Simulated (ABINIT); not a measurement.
# Quasiparticle gap of MgO (P6_3mc) in ABINIT, part 3 of 3

Aim: the G0W0 gap of MgO (P6_3mc) on LDA, step by step.

ABINIT 10.8.3; LDA and many-body steps on it, plane waves. Known limits of the many-body steps: not at the basis limit; coarse k mesh.

So far. Step 4 (Empty states on the mesh, 3×3×4 mesh, 186 bands): On this mesh the gap is 3.379 eV. Step 5 (Screening, 3×3×4 mesh, 178 bands, screening to 179.6 eV): Local fields lower ε∞ by 7 %. On a Γ-centred mesh this coarse the value itself is usually too large, while a short band sum pulls it down.

## (6) Self-energy, 3×3×4 mesh, 178 bands, screening to 179.6 eV

The self-energy is evaluated for the states that the input lists, and the levels follow from it, in one-shot runs by the linearised quasiparticle equation.

This step: G0W0 on LDA, plane waves, norm-conserving pseudopotentials.

run.abi reads:

```
acell 3*1.0 Angstrom
rprim 
  3.307786986490 0.000000000027 0.000000000000
  -1.653893493269 2.864627560595 0.000000000000
  0.000000000000 0.000000000000 4.982881670000
ntypat 2
znucl 12 8
natom 4
typat 1 1 2 2
xred 
  0.333333333333 0.666666666667 0.002159740000
  0.666666666667 0.333333333333 0.502159740000
  0.333333333333 0.666666666667 0.402440260000
  0.666666666667 0.333333333333 0.902440260000
pp_dirpath "pseudos"
pseudos "Mg.upf, O.upf"
ecut 38
ngkpt 3 3 4
nshiftk 1
shiftk 0 0 0
kptopt 1
chksymbreak 0
istwfk *1
occopt 1
irdwfk 1
optdriver 4
nband 178
gwcalctyp 0
ecutsigx 38
symsigma 1
nkptgw 9
kptgw 
  0.0000000000 0.0000000000 0.0000000000
  0.3333333333 0.0000000000 0.0000000000
  0.3333333333 0.3333333333 0.0000000000
  0.0000000000 0.0000000000 0.2500000000
  0.3333333333 0.0000000000 0.2500000000
  0.3333333333 0.3333333333 0.2500000000
  0.0000000000 0.0000000000 0.5000000000
  0.3333333333 0.0000000000 0.5000000000
  0.3333333333 0.3333333333 0.5000000000
bdgw 
  11 40
  11 40
  11 40
  11 40
  11 40
  11 40
  11 40
  11 40
  11 40
ecuteps 6.6
irdscr 1
ppmodel 1
indata_prefix "in"
outdata_prefix "out"
tmpdata_prefix "tmp"
```

The run is started by

```sh
$ OMP_NUM_THREADS=1 mpirun -n 4 abinit run.abi > log
```

Numbers of over 12 decimals in the logs are rounded to 6 here.

Log:

```text
.Version 10.8.3 of ABINIT. v10.8.2 released Aug 2026.

 Symmetries : space group P6_3 m c (#186); Bravais hP (primitive hexag.)
[... echo of the input left out ...]
== DATASET  1 ==================================================================
-   mpi_nproc: 4, omp_nthreads: 1 (-1 if OMP is not activated)

--- !DatasetInfo
iteration_state: {dtset: 1, }
dimensions: {natom: 4, nkpt: 9, mband: 178, nsppol: 1, nspinor: 1, nspden: 1, mpw: 3588, }
cutoff_energies: {ecut:  38.0, pawecutdg:  -1.0, }
electrons: {nelect:   3.20000000E+01, charge:   0.00000000E+00, occopt:   1.00000000E+00, tsmear:   1.00000000E-02, }

 SIGMA: Calculation of the GW corrections

 Based on a program developped by R.W. Godby, V. Olevano, G. Onida, and L. Reining.
 Incorporated in ABINIT by V. Olevano, G.-M. Rignanese, and M. Torrent.
.Using double precision arithmetic ; gwpc =  8

[... cell and pseudopotentials left out ...]
--------------------------------------------------------------------------------

 ==== K-mesh for the wavefunctions ====
 Number of points in the irreducible wedge :     9
[... list of points left out ...]
 Together with 12 symmetry operations and time-reversal symmetry
 yields    36 points in the full Brillouin Zone.

 ==== Q-mesh for screening function ====
 Number of points in the irreducible wedge :     9
[... list of points left out ...]
 Together with 12 symmetry operations and time-reversal symmetry
 yields    36 points in the full Brillouin Zone.

 vcoul_init : cutoff-mode = AUXILIARY_FUNCTION
 q-points for optical limit:   1
     1)      0.000010    0.000020    0.000030
 setmesh: FFT mesh size selected  =    32x   32x   54
          total number of points  =        55296

 Number of electrons calculated from density =   32.0000; Expected =   32.0000
 average of density, n =  0.100431
 r_s =    1.3346
 omega_plasma =   30.5696 [eV]

 === KS Band Gaps ===
  >>>> For spin  1
   Minimum direct gap =   3.3793 [eV], located at k-point      :   0.0000  0.0000  0.0000
   Fundamental gap    =   3.3793 [eV], Top of valence bands at :   0.0000  0.0000  0.0000
                                       Bottom of conduction at :   0.0000  0.0000  0.0000
 SIGMA fundamental parameters:
 PLASMON POLE MODEL  1
 number of plane-waves for SigmaX                 3549
 number of plane-waves for SigmaC and W            263
 number of plane-waves for wavefunctions          3549
 number of bands                                   178
 number of independent spin polarizations            1
 number of spinorial components                      1
 number of k-points in IBZ                           9
 number of q-points in IBZ                           9
 number of symmetry operations                      12
 number of k-points in BZ                           36
 number of q-points in BZ                           36
 number of frequencies for dSigma/dE                 9
 frequency step for dSigma/dE [eV]                0.25
 number of omega for Sigma on real axis              0
 max omega for Sigma on real axis  [eV]           0.00
 zcut for avoiding poles [eV]                     0.10

 EPSILON^-1 parameters (SCR file):
 dimension of the eps^-1 matrix on file            263
 dimension of the eps^-1 matrix used               263
 number of plane-waves for wavefunctions          3549
 number of bands                                   178
 number of q-points in IBZ                           9
 number of frequencies                               2
 number of real frequencies                          1
 number of imag frequencies                          1

 matrix elements of self-energy operator (all in [eV])

 Perturbative Calculation

--- !SelfEnergy_ee
iteration_state: {dtset: 1, }
kpoint     : [   0.000,    0.000,    0.000, ]
spin       : 1
KS_gap     :    3.379
QP_gap     :    5.603
Delta_QP_KS:    2.223
data: !SigmaeeData |
     Band     E0 <VxcDFT>   SigX SigC(E0)      Z dSigC/dE  Sig(E)    E-E0       E
       11  -1.340 -15.516 -21.244   3.846   0.786  -0.273 -16.995  -1.479  -2.819
       12   1.196 -18.859 -24.402   3.989   0.790  -0.265 -20.088  -1.229  -0.033
       13   1.196 -18.859 -24.402   3.989   0.790  -0.265 -20.088  -1.229  -0.033
       14   1.542 -19.106 -24.535   3.936   0.791  -0.264 -20.288  -1.182   0.360
       15   1.542 -19.106 -24.535   3.936   0.791  -0.264 -20.288  -1.182   0.360
       16   1.988 -19.452 -24.498   3.727   0.793  -0.260 -20.499  -1.047   0.941
       17   5.367 -11.255  -6.887  -2.994   0.856  -0.168 -10.079   1.177   6.544
       18  10.323 -11.129  -5.519  -3.775   0.856  -0.169  -9.559   1.571  11.894
       19  12.149 -13.658  -7.627  -3.866   0.827  -0.210 -11.868   1.790  13.939
       20  15.862  -9.970  -3.718  -4.180   0.853  -0.172  -8.202   1.767  17.629
[...]
--- !SelfEnergy_ee
iteration_state: {dtset: 1, }
kpoint     : [   0.333,    0.000,    0.000, ]
spin       : 1
KS_gap     :    6.836
QP_gap     :    9.454
Delta_QP_KS:    2.618
data: !SigmaeeData |
     Band     E0 <VxcDFT>   SigX SigC(E0)      Z dSigC/dE  Sig(E)    E-E0       E
[...]
--- !SelfEnergy_ee
iteration_state: {dtset: 1, }
kpoint     : [   0.333,    0.333,    0.000, ]
spin       : 1
KS_gap     :    9.354
QP_gap     :   12.190
Delta_QP_KS:    2.836
data: !SigmaeeData |
     Band     E0 <VxcDFT>   SigX SigC(E0)      Z dSigC/dE  Sig(E)    E-E0       E
[...]
--- !SelfEnergy_ee
iteration_state: {dtset: 1, }
kpoint     : [   0.000,    0.000,    0.250, ]
spin       : 1
KS_gap     :    4.768
QP_gap     :    7.200
Delta_QP_KS:    2.433
data: !SigmaeeData |
     Band     E0 <VxcDFT>   SigX SigC(E0)      Z dSigC/dE  Sig(E)    E-E0       E
[...]
--- !SelfEnergy_ee
iteration_state: {dtset: 1, }
kpoint     : [   0.333,    0.000,    0.250, ]
spin       : 1
KS_gap     :    6.928
QP_gap     :    9.532
Delta_QP_KS:    2.605
data: !SigmaeeData |
     Band     E0 <VxcDFT>   SigX SigC(E0)      Z dSigC/dE  Sig(E)    E-E0       E
[...]
--- !SelfEnergy_ee
iteration_state: {dtset: 1, }
kpoint     : [   0.333,    0.333,    0.250, ]
spin       : 1
KS_gap     :    8.914
QP_gap     :   11.670
Delta_QP_KS:    2.756
data: !SigmaeeData |
     Band     E0 <VxcDFT>   SigX SigC(E0)      Z dSigC/dE  Sig(E)    E-E0       E
[...]
--- !SelfEnergy_ee
iteration_state: {dtset: 1, }
kpoint     : [   0.000,    0.000,    0.500, ]
spin       : 1
KS_gap     :    6.495
QP_gap     :    9.131
Delta_QP_KS:    2.637
data: !SigmaeeData |
     Band     E0 <VxcDFT>   SigX SigC(E0)      Z dSigC/dE  Sig(E)    E-E0       E
[...]
--- !SelfEnergy_ee
iteration_state: {dtset: 1, }
kpoint     : [   0.333,    0.000,    0.500, ]
spin       : 1
KS_gap     :    7.848
QP_gap     :   10.518
Delta_QP_KS:    2.669
data: !SigmaeeData |
     Band     E0 <VxcDFT>   SigX SigC(E0)      Z dSigC/dE  Sig(E)    E-E0       E
[...]
--- !SelfEnergy_ee
iteration_state: {dtset: 1, }
kpoint     : [   0.333,    0.333,    0.500, ]
spin       : 1
KS_gap     :    8.702
QP_gap     :   11.356
Delta_QP_KS:    2.654
data: !SigmaeeData |
     Band     E0 <VxcDFT>   SigX SigC(E0)      Z dSigC/dE  Sig(E)    E-E0       E
[...]
36  32.340 -10.920  -3.291  -6.202   0.986  -0.014  -9.512   1.408  33.748
       37  32.978 -11.771  -3.872  -5.434   0.824  -0.213  -9.739   2.032  35.010
       38  32.978 -11.771  -3.872  -5.434   0.824  -0.213  -9.739   2.032  35.010
       39  34.023 -10.525  -2.798  -5.895   0.701  -0.426  -9.239   1.286  35.309
       40  34.023 -10.525  -2.798  -5.895   0.701  -0.426  -9.239   1.286  35.309

 New Fermi energy :        1.375417E-01 Ha ,    3.742700E+00 eV

 === QP Band Gaps ===
  >>>> For spin  1
   Minimum direct gap =   5.6026 [eV], located at k-point      :   0.0000  0.0000  0.0000
   Fundamental gap    =   5.6026 [eV], Top of valence bands at :   0.0000  0.0000  0.0000
                                       Bottom of conduction at :   0.0000  0.0000  0.0000

== END DATASET(S) ==============================================================
================================================================================

 -outvars: echo values of variables after computation  --------
           etotal      0.0000000000E+00
            nband         178
             nkpt           9
          spgroup         186
 [... the other variables as echoed above ...]

 Calculation completed.
```

Elapsed: 10 min, on 4 MPI ranks of Arm Neoverse V1, shared host; peak memory 1.6 GiB.

This step gave:

- G0W0 gap on the mesh: 5.603 eV
- starting gap on the mesh: 3.379 eV
- k of the valence top: 0, 0, 0
- k of the conduction bottom: 0, 0, 0
- Z at the valence top: 0.793
- Z at the conduction bottom: 0.856
- least direct G0W0 gap on the computed points: 5.603 eV

The gap on the mesh goes from 3.38 eV to 5.60 eV, a correction of +2.22 eV.

Limits: finite bands, cutoff and mesh; coarse k mesh. v1 is the top filled band, c1 the lowest empty one. Levels before and after the correction, in eV, zero at the valence-band top of each column:

|  | conduction bottom | valence top |
| --- | --- | --- |
| Kohn-Sham | 3.38 | 0.00 |
| G0W0 | 5.60 | 0.00 |

|  | level | energy (eV) |
| --- | --- | --- |
| Kohn-Sham | Γ v4 | -0.792 |
| Kohn-Sham | Γ v3-v2 | -0.446 |
| Kohn-Sham | Γ v1 | 0.000 |
| Kohn-Sham | Γ c1 | 3.379 |
| Kohn-Sham | Γ c2 | 8.335 |
| Kohn-Sham | Γ c3 | 10.161 |
| Kohn-Sham | Γ c4 | 13.874 |
| G0W0 | Γ v4 | -0.974 |
| G0W0 | Γ v3-v2 | -0.581 |
| G0W0 | Γ v1 | 0.000 |
| G0W0 | Γ c1 | 5.603 |
| G0W0 | Γ c2 | 10.953 |
| G0W0 | Γ c3 | 12.998 |
| G0W0 | Γ c4 | 16.688 |

## (7) Where the time went

Times are wall times on 4 MPI ranks of Arm Neoverse V1, shared host, good to a factor of about two.

| step | time | share | memory (GiB) |
| --- | --- | --- | --- |
| ground state | 19 s | 2 % | 0.31 |
| bands along the symmetry lines | 22 s | 3 % | 0.36 |
| empty states on the mesh | 1.8 min | 13 % | 3.0 |
| screening | 63 s | 8 % | 1.1 |
| self-energy | 10 min | 75 % | 1.6 |

## (8) Outcome

| Property | Result |
| --- | --- |
| LDA gap | 3.38 eV, direct |
| G0W0 gap on the mesh | 5.60 eV |
| GW settings | 3×3×4 mesh, 178 bands, screening to 179.6 eV, Godby-Needs plasmon pole |
| known limits | not at the basis limit; coarse k mesh |

G0W0 moves the gap on the mesh from 3.38 eV to 5.60 eV (+2.22 eV), with Z of 0.79 and 0.86 at the edges. Local fields lower the RPA ε∞ on this mesh from 3.33 to 3.09; a Γ-centred mesh this coarse tends to raise both, most where the direct gap is narrow, while a short band sum lowers them. The dearest step here is «self-energy». Bands and cutoff are finite, so the gap is not at the basis limit. The miss can reach some tenths of an eV and take either sign; the mesh is an error of its own. The 3×3×4 mesh is coarse for this cell, which bears on the long-range parts of exchange and screening.

[Paths, hosts, dates, memory and timing lines, banners, echoed tables and standing remarks are left out of the program output.]

[Logs are printed without paths, hosts, clocks, repeated set-up lines and the standing remarks that a program may print on its own settings, such as how far it seeks lower states.]

[Runs of the session that timed out or met a known fault of the program may be left out.]

[Hosts, paths, dates, database ids (printed as entryN), source tags and the programs' standing remarks are cut or masked in the printed files.]

[G0W0 gaps are taken among the corrected bands and points alone; a level outside them can change the order at an edge.]

[Where the unnamed code stands beside ABINIT at settings called matched, ABINIT's density can come from a denser mesh and the files from another edition; pairs whose starting gaps differed by over 0.03 eV were left out, so agreement reads better than it is.]
